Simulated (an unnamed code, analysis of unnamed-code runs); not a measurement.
# MgH2 (P4_2/mnm): V_H, q = 0, part 2 of 2

Aim: the structure, spin and electronic states of V_H in MgH2 (P4_2/mnm) with charge 0. The model is a cell of 144 host atoms with 1 H taken out.

unnamed code; plane-wave PAW DFT, PBEsol; relaxation and single points of a defect supercell.

So far: Starting point; Relaxation, PBEsol.

**3. Single point on the relaxed structure**

Level of this step: plane-wave PAW DFT, PBEsol; single point of a neutral defect supercell on the structure relaxed with PBEsol (unnamed code).

This run also reports how far each state near the gap is spread, and the spin density at the nuclei.

File q0_M1.point/input.yaml:

```yaml
crystal:
  checkpoint: "../q0_M1.relax_smeared.run"
  host: checkpoint
basis:
  ecutwfc: 420
  xc_grid: 2
hamiltonian:
  xc: pbesol
kpoints:
  mp_grid: { grid: [1, 1, 1] }
magnetization:
  spin_polarized: true
  initial_magnetization: 1
  spin_locking: { lock_magnetization: hard }
scf:
  occupations: { method: fermi_dirac, width: 0.01 }
  max_iter: 60
output:
  forces: true
  eigenvalues: true
  charged_corrections:
    epsilon: [4.16, 4.16, 4.21]
    static_epsilon: [11.89, 11.89, 8.5]
    defect_position: [0.472772, 0.518152, 0.625]
  eigenstates: { localisation: true }
  populations: true
  efg: {}
  band_densities: [{ bands: [v1, v1] }, { bands: [c1, c1] }]
  write_density: true
  write_potential: true
  volumetric_format: npy
checkpoint:
  read: "../q0_M1.relax_smeared.run"
  write: "../q0_M1.point.run"
  compress: false
  write_wavefunctions: false
  write_every: 100000
```

The run is started by

```bash
$ dft run input.yaml --threads 4 --pin off --max-ram 7536MiB --backend cpu --events-out ev --progress --plain --runs-dir out
```

Numbers of over 12 decimals in the logs are rounded to 6 here.

The program printed:

```text
[...]
crystal.checkpoint: the structure is that of <dir>, a `relax` run, at its step 5: its result, under pbesol at a charge of 0 e; 143 atoms read, 0 with a starting moment; crystal.structure_sha256 for this input is
[...]
Crystal: 143 atoms, lattice volume = 1446.977 Å³
Basis set: ecut = 420 eV, 28237 PW (Γ), exchange–correlation on 150×240×180 points (8 copies of the dense FFT grid, shifted against one another)
Bands: 431, of which v1, the nominal top of the filled ones, is band 288 counted from 1 (287 counted from 0)
Symmetry: 1 space group operations
[...]
k-points: 1
[...]
Starting moments: Σ|m| = 1 μB on 143 of 143 sites; this step starts from the density that it was given
[...]
SCF iter   1: F=—  HF=-93289.908632 eV  |F-HF|=—  |Δ(HF+E_count)|=         —  Δρ=5.80e-7 (↑5.64e-7 ↓5.80e-7)  dr2=1.68e-8  dr2_m=7.04e-11  M=1.000 μB ∫|m|=1.051 μB  β_m=0.30  ethr=9.21e-12  ⟨swp⟩=5.0  Hψ=2017  notcnv=0
[...]
SCF iter   2: F=-93289.908632 eV  HF=-93289.908632 eV  |F-HF|=9.94e-9  |Δ(HF+E_count)|=   6.65e-9  Δρ=4.40e-7 (↑4.27e-7 ↓4.40e-7)  dr2=9.87e-9  dr2_m=4.42e-11  M=1.000 μB ∫|m|=1.051 μB  ethr=2.91e-12  ⟨swp⟩=5.5  Hψ=2787  notcnv=0
SCF 1 converged in 2 iterations: F = -93289.908632 eV  dr2 = 9.87e-9
[...]
SCF converged after 2 iterations
Magnetization: 1.0000 μB (288.0000 up, 287.0000 down)
Absolute magnetization: 1.0508 μB (∫|ρ↑−ρ↓|, with the PAW one-centre terms)
[...]
Per-site moments (μB) at R_I (Å): [(0.000114186, 0.795411), (7.077284552443559e-5, 0.795726), (1.572544427504534e-5, 0.795333), [... 140 left out ...]
Free energy (F): -93289.908632 eV
[...]
Internal energy: -93289.908632 eV  (E = F + TS)
E sigma→0 (E₀):  -93289.908632 eV
Fermi energy:    4.688535 (↑ 4.896445, ↓ 3.594848) eV
[...]
--- Forces (eV/Å), atoms counted from 1 ---
  atom   1  Mg     0.00022382     0.00043467    -0.00055254
  atom   2  Mg    -0.00056121    -0.00035044    -0.00015188
  [... 37 atoms left out ...]
  atom  40  Mg    -0.00006819    -0.00001128     0.00092354
  [... 1 atom left out ...]
  atom  42  H      0.00083030    -0.00051164    -0.00005599
  [... 2 atoms left out ...]
  atom  45  H     -0.00185988     0.00153649     0.00037315
  [... 1 atom left out ...]
  atom  47  H      0.00073356     0.00165819     0.00033927
  [... 57 atoms left out ...]
  atom 105  H     -0.00156818     0.00020371     0.00042387
  [... 2 atoms left out ...]
  atom 108  Mg     0.00020478     0.00117430     0.00035494
  [... 3 atoms left out ...]
  atom 112  H      0.00030065    -0.00120828     0.00043493
  [... 3 atoms left out ...]
  atom 116  H     -0.00046300     0.00040896    -0.00015358
  [... 7 atoms left out ...]
  atom 124  H      0.00072267     0.00060548    -0.00057759
  [... 9 atoms left out ...]
  atom 134  Mg     0.00063586    -0.00033232     0.00012276
  [... 9 atoms left out ...]
  max |Σ_I F_I| component: 1.50e-5 eV/Å
--- PAW observables at the nuclei: V_zz in 10²¹ V/m², potentials from the cell's mean, atoms counted from 1 ---
  [... 78 lines on atoms farther from the defect left out ...]
  atom  40  Mg V_zz =    +0.903880   η = 0.2080   by run symmetry: allowed
            electrostatic potential = -1096.998802 V   contact ρ = 7763.218858 e/Å³   contact ρ_s (e/Å³): all electrons +0.804442, valence +0.799292
  [... 2 lines on atoms farther from the defect left out ...]
  atom  42  H  V_zz =    -0.542662   η = 0.6073   by run symmetry: allowed
[...]
atom  45  H  V_zz =    -0.543367   η = 0.6080   by run symmetry: allowed
[...]
atom  47  H  V_zz =    -0.520792   η = 0.3640   by run symmetry: allowed
[...]
atom 105  H  V_zz =    -0.549261   η = 0.6028   by run symmetry: allowed
[...]
atom 108  Mg V_zz =    -0.847170   η = 0.4640   by run symmetry: allowed
[...]
atom 112  H  V_zz =    -0.549649   η = 0.6067   by run symmetry: allowed
[...]
atom 116  H  V_zz =    -0.549350   η = 0.6076   by run symmetry: allowed
[...]
atom 124  H  V_zz =    -0.542926   η = 0.6038   by run symmetry: allowed
[...]
atom 134  Mg V_zz =    +0.925740   η = 0.1900   by run symmetry: allowed
[...]
--- Band table (eV) ---
[...]
--- Löwdin populations: 143 sites ---
  site symbol       q [e]    m [muB]
     0     Mg      8.5638     0.0003
     1     Mg      8.5637     0.0001
  [... 37 atoms left out ...]
    39     Mg      8.6804     0.1312
  [... 1 atom left out ...]
    41      H      1.6703     0.0105
  [... 2 atoms left out ...]
    44      H      1.6703     0.0112
  [... 1 atom left out ...]
    46      H      1.6665     0.0329
  [... 57 atoms left out ...]
   104      H      1.6712     0.0103
  [... 2 atoms left out ...]
   107     Mg      8.6962     0.1604
  [... 3 atoms left out ...]
   111      H      1.6709     0.0122
  [... 3 atoms left out ...]
   115      H      1.6707     0.0114
  [... 7 atoms left out ...]
   123      H      1.6703     0.0116
  [... 9 atoms left out ...]
   133     Mg      8.6852     0.1317
  [... 9 atoms left out ...]
  spilling = 0.007633 (of n_electrons = 575.000000)
--- Band densities, each state counted as filled ---
  window                                       electrons  max residual (eV)  cut levels
  bands: [v1, v1]                    1.000000 + 1.000000             6.5e-5           0
  bands: [c1, c1]                    1.000000 + 1.000000             5.6e-6           0
```

Wall time 34 s (4 threads of Intel Xeon Platinum 8259CL at 2.50GHz (Skylake/Cascade Lake), shared host); peak memory 3.4 GiB.

From eigenstates.tsv, first k-point; energies on the run's zero. The participation number counts the atoms that a state is spread over, of 143; bands count from 0.

```
spin  band  energy (eV)  occupation  participation  largest share on  share
down   281        1.676        1.00           51.6                H6   0.05
down   282        1.679        1.00           41.7               H65   0.05
down   283        1.679        1.00           50.1                H5   0.05
down   284        1.685        1.00           44.7               H64   0.04
down   285        1.923        1.00           67.2              H130   0.04
down   286        1.962        1.00           74.5              H118   0.02
down   287        5.228        0.00           17.4             Mg108   0.12
down   288        5.670        0.00          113.3              Mg74   0.01
down   289        5.678        0.00          110.0             Mg108   0.02
down   290        5.872        0.00          129.7              H128   0.01
down   291        5.875        0.00          128.5              H139   0.01
  up   282        1.672        1.00           50.1               H56   0.05
  up   283        1.673        1.00           45.0              H101   0.05
  up   284        1.676        1.00           41.8                H5   0.04
  up   285        1.916        1.00           66.3              H130   0.04
  up   286        1.956        1.00           74.3               H71   0.02
  up   287        4.149        1.00           12.4             Mg108   0.16
  up   288        5.649        0.00          113.2              Mg40   0.02
  up   289        5.653        0.00          112.9             Mg108   0.02
  up   290        5.851        0.00          133.7               H42   0.01
  up   291        5.851        0.00          133.7               H45   0.01
  up   292        6.298        0.00          118.3               H95   0.01
```

Under PBEsol at the zone centre alone, the highest filled state is spin up, spread over 12 of 143 atoms, and the lowest empty one, 1.08 eV above it, is spin down, spread over 17 of 143 atoms.

Valence electrons by atom (Löwdin), nearest atoms first, with the excess over far atoms of the same element, which can also hold differences between inequivalent host sites (the log counts sites from 0):

```
 atom  distance from the centre (Å)  electrons  excess
Mg108                          1.91      8.696   0.131
 Mg40                          1.96      8.680   0.115
Mg134                          1.96      8.685   0.120
  H47                          2.44      1.667  -0.008
 H116                          2.71      1.671  -0.004
 H105                          2.72      1.671  -0.004
  H42                          2.73      1.670  -0.005
  H45                          2.73      1.670  -0.005
```

The atoms' spheres hold 0.18 of the 1 μB, none over 0.02 μB.

Contact couplings A = (2/3) μ0 ge μB gN μN ρs / (2S h), for each element's most abundant magnetic isotope:

```
 atom  isotope  distance from the centre (Å)  contact spin density (e/Å³)  A (MHz)
Mg108     25Mg                          1.91                        0.885    -35.9
 Mg40     25Mg                          1.96                        0.804    -32.6
Mg134     25Mg                          1.96                        0.800    -32.5
  H47       1H                          2.44                       0.0344     22.8
 H112       1H                          2.73                       0.0239     15.8
 H116       1H                          2.71                       0.0214     14.2
 H124       1H                          2.73                       0.0206     13.7
  H45       1H                          2.73                       0.0198     13.1
  H36       1H                          6.78                       0.0197     13.0
 H140       1H                          2.74                       0.0197     13.0
```

Spin density in the ab plane at fractional z = 0.625, through the centre, with atoms of Mg and H within 0.45 Å of it.

Values in e/Å³, 13 rows by 16 columns, each cell a mean:
```
0.000 0.000 0.000 0.000 0.000 0.000 0.000 0.000 0.000 0.000 0.000 0.000 0.000 0.000 0.000 0.000
0.000 0.000 0.000 0.000 0.000 0.000 0.000 0.000 0.000 0.000 0.000 0.000 0.000 0.000 0.000 0.000
0.000 0.000 0.000 0.000 0.000 0.000 0.000 0.000 0.000 0.000 0.000 0.000 0.000 0.000 0.000 0.000
0.000 0.001 0.002 0.006 0.005 0.001 0.001 0.003 0.005 0.002 0.001 0.000 0.000 0.000 0.000 0.000
0.000 0.000 0.003 0.009 0.012 0.000 0.003 0.004 0.003 0.001 0.001 0.000 0.000 0.000 0.001 0.001
0.000 0.000 0.001 0.001 0.000 0.016 0.047 0.056 0.036 0.012 0.001 0.000 0.001 0.000 0.000 0.001
0.000 0.000 0.003 0.005 0.001 0.012 0.042 0.066 0.066 0.034 0.006 0.000 0.005 0.002 0.000 0.000
0.000 0.000 0.001 0.002 0.001 0.000 0.005 0.012 0.017 0.006 0.005 0.000 0.001 0.001 0.000 0.000
0.000 0.000 0.000 0.000 0.001 0.000 0.000 0.002 0.004 0.001 0.000 0.000 0.001 0.000 0.000 0.000
0.000 0.000 0.000 0.000 0.001 0.000 0.000 0.001 0.002 0.001 0.000 0.000 0.001 0.001 0.000 0.000
0.000 0.000 0.000 0.000 0.000 0.000 0.000 0.000 0.000 0.000 0.000 0.000 0.000 0.000 0.000 0.000
0.000 0.000 0.000 0.000 0.000 0.000 0.000 0.000 0.000 0.000 0.000 0.000 0.000 0.000 0.000 0.000
0.000 0.000 0.000 0.000 0.000 0.000 0.000 0.000 0.000 0.000 0.000 0.000 0.000 0.000 0.000 0.000
```
Columns run along a (10.8 Å), rows up along b (16.2 Å). Atoms in or near the plane, at fractional coordinates: Mg at (0.13, 0.08), H at (0.25, 0.17), H at (0.47, 0.18), H at (0.00, 0.00), H at (0.28, 0.31), Mg at (0.13, 0.42), H at (0.25, 0.50), H at (0.00, 0.33), H at (0.28, 0.65), Mg at (0.13, 0.75), H at (0.25, 0.83), H at (0.47, 0.85), H at (0.00, 0.67), H at (0.28, 0.98) and more.

Electrostatic potential energy in the ab plane at fractional z = 0.625, through the centre, with atoms of Mg and H within 0.45 Å of it. With pseudopotentials it is smooth inside the atoms' cores, unlike the true potential.

Ten even steps from '_' (-49 eV) to '@' (8 eV), each cell a mean:
```
%%@@@@@@@@@@@@##--**@@@@%%%%@@%%@@@@@@@@@@@@##--++@@@@%%%%@@
@@@@@@@@@@@@@@@@@@@@@@@@@@%%@@@@@@@@@@@@@@@@@@@@@@@@@@@@%%@@
@@@@@@@@@@@@@@@@@@%%%%@@@@%%%%@@@@@@@@@@@@@@@@@@%%%%@@@@%%%%
**@@@@@@@@@@%%##%%@@@@@@@@**::**@@@@@@@@@@%%##%%@@@@@@@@**::
%%%%######%%%%**%%@@@@@@@@@@@@%%%%######%%%%**%%@@@@@@@@@@@@
@@##::____==%%@@@@@@@@@@@@@@@@@@##::____==%%@@@@@@@@@@@@@@@@
@@%%**::..--##@@@@@@@@@@@@@@@@@@%%**::..--##@@@@@@@@@@@@@@@@
++##@@%%%%%%%%%%%%@@@@@@@@@@%%++##@@%%%%%%%%%%##@@@@@@@@@@%%
%%@@@@@@@@@@@@##--++@@@@@@%%@@%%@@@@@@@@@@@@##--++@@@@%%%%@@
@@@@@@@@@@@@@@@@@@@@@@@@@@@@@@@@@@@@@@@@@@@@@@@@@@@@@@@@%%@@
@@@@@@@@@@@@@@@@@@%%%%@@@@@@@@@@@@@@@@@@@@@@@@@@%%%%@@@@%%%%
**@@@@@@@@@@%%##%%@@@@@@@@@@@@@@@@@@@@@@@@%%##%%@@@@@@@@**::
%%%%######%%%%**%%@@@@@@@@@@@@@@%%##**##%%%%**%%@@@@@@@@@@@@
@@##::____==%%@@@@@@@@@@@@@@@@@@##::____==%%@@@@@@@@@@@@@@@@
@@%%**::..--##@@@@@@@@@@@@@@@@@@%%**::..--##@@@@@@@@@@@@@@@@
++##@@%%%%%%%%%%%%@@@@@@@@@@%%==##@@%%%%%%%%%%##@@@@@@@@@@%%
%%@@@@@@@@@@@@##--**@@@@%%%%@@@@@@@@@@@@@@@@##--**@@@@%%%%@@
@@@@@@@@@@@@@@@@@@@@@@@@@@%%@@@@@@@@@@@@@@@@@@@@@@@@@@@@%%@@
@@@@@@@@@@@@@@@@@@%%%%@@@@%%%%@@@@@@@@@@@@@@@@@@%%%%@@@@%%%%
##@@@@@@@@@@%%##%%@@@@@@@@**::**@@@@@@@@@@%%##%%@@@@@@@@**::
%%%%######%%%%**%%@@@@@@@@@@@@%%%%######%%%%**%%@@@@@@@@@@@@
@@##::____==%%@@@@@@@@@@@@@@@@@@##::____==%%@@@@@@@@@@@@@@@@
@@%%**::..--##@@@@@@@@@@@@@@@@@@%%**::..--##@@@@@@@@@@@@@@@@
++##@@%%%%%%%%%%%%@@@@@@@@@@%%++##@@%%%%%%%%%%##@@@@@@@@@@%%
```
Columns run along a (10.8 Å; values clipped at the 3rd and 97th percentile), rows up along b (16.2 Å). Atoms in or near the plane, at fractional coordinates: Mg at (0.13, 0.08), H at (0.25, 0.17), H at (0.47, 0.18), H at (0.00, 0.00), H at (0.28, 0.31), Mg at (0.13, 0.42), H at (0.25, 0.50), H at (0.00, 0.33), H at (0.28, 0.65), Mg at (0.13, 0.75), H at (0.25, 0.83), H at (0.47, 0.85), H at (0.00, 0.67), H at (0.28, 0.98) and more.

Valence density in the ab plane at fractional z = 0.625, through the centre, with atoms of Mg and H within 0.45 Å of it. It is the smooth field of the valence electrons, not physical close to the nuclei.

Ten steps, logarithmic in the rise over the least value, from '_' (0 e/Å³) to '@' (16 e/Å³), each cell a mean:
```
::::..______..--==--::..____..::::..______..--==--::..____..
______________....::....____________________....::....______
..____________________....::::..____________________....::::
--..______..::--::..____..--==--..______..::--::..____..--==
::..::::....::--::..______..::::..::::....::--::..______..::
__..**@@@@++......______________..**@@@@++......____________
....==%%@@**..______________......==##@@**..______________..
==--::........::::::______..::==--::........::--::______..::
::::..______..--====::..____..::::..______..--==--::..____..
______________....::....____________________....::....______
..__________________________________________________....::::
--..______..::--::..____________________..::--::..____..--==
::..::::....::----..______________::::....::--::..______..::
__..**@@@@++......______________..##@@@@++......____________
....==%%@@**..____________....::..==##%%++..______________..
==--::........::::::______..::==--..........::--::______..::
::::..______..--==--::..____..::::..______..--==--::..____..
______________....::....____________________..........______
..____________________....::::..____________________....::::
--..______..::--::..____..--==--..______..::--::..____..--==
::..::::....::--::..______..::::..::::....::--::..______..::
__..**@@@@++......______________..**@@@@++......____________
....==%%@@**..______________......==%%@@**..______________..
==--::........::::::______..::==--::........::--::______..::
```
Columns run along a (10.8 Å), rows up along b (16.2 Å). Atoms in or near the plane, at fractional coordinates: Mg at (0.13, 0.08), H at (0.25, 0.17), H at (0.47, 0.18), H at (0.00, 0.00), H at (0.28, 0.31), Mg at (0.13, 0.42), H at (0.25, 0.50), H at (0.00, 0.33), H at (0.28, 0.65), Mg at (0.13, 0.75), H at (0.25, 0.83), H at (0.47, 0.85), H at (0.00, 0.67), H at (0.28, 0.98) and more.

From the caveats of place-levels on the PBEsol run of this state at the zone centre alone, each cut to its opening words:

- charge 0 (1 μB): its only k-point is the zone centre, where a defect's energies can be off by tenths of an eV or more
- charge 0 (1 μB): its displacements don't fall off away from the defect: farther atoms stand 0.013 Å off the host's places
- charge 0 (1 μB): flagged: stability check not made

**4. What came out**

```json
{"charge": "0", "total moment": "1.00 μB, locked in the input", "energy gained in the first finished relaxation of this state as set up": "0.81 eV, from the randomly displaced start", "largest displacement from the ideal sites": "0.04 Å", "atoms nearest to the centre": "Mg 1.91, Mg 1.96, Mg 1.96, H 2.44, H 2.71, H 2.72, H 2.73, H 2.73, H 2.73, H 2.73, H 2.73, H 2.74 Å", "highest filled state at the first k-point": "spin up, spread over 12 of 143 atoms", "lowest empty state at the first k-point": "1.08 eV above it, spin down, spread over 17 of 143 atoms", "largest contact hyperfine coupling": "-36 MHz (25Mg, Mg108)"}
```

At charge 0 the cell relaxes by 0.81 eV from its start (a figure that depends in part on that start) in its first finished relaxation; after the last one (PBEsol) atoms stand up to 0.04 Å from the ideal sites; at the first k-point the highest filled state is spread over 12 of 143 atoms and the lowest empty one lies 1.08 eV above it. place-levels (PBEsol) holds charge 0 at 1 μB, and puts (+1/0) at 2.44 eV above the valence top, with a gap of 3.47 eV. The energy fell by 0.809 eV from the randomly displaced start; against the sites as typed, H116 ends farthest off, by 0.04 Å, once the mean shift is taken out. Keep in mind: sampling at the zone centre alone can move energies of charged and open-shell states by tenths of an eV or more in cells of this size; PBEsol makes the gap too small and tends to spread out bound carriers.

[Logs are printed without paths, hosts, clocks, repeated set-up lines and the standing remarks that a program may print on its own settings, such as how far it seeks lower states.]

[Hosts, paths, dates, database ids (printed as entryN), source tags and the programs' standing remarks are cut or masked in the printed files.]

[A defect's name tells the site on which it was built; relaxed atoms can leave that site.]

[For some hosts the program warned that the k-mesh of the response run may be too coarse for force constants and the static dielectric constant; such warnings are not shown here.]
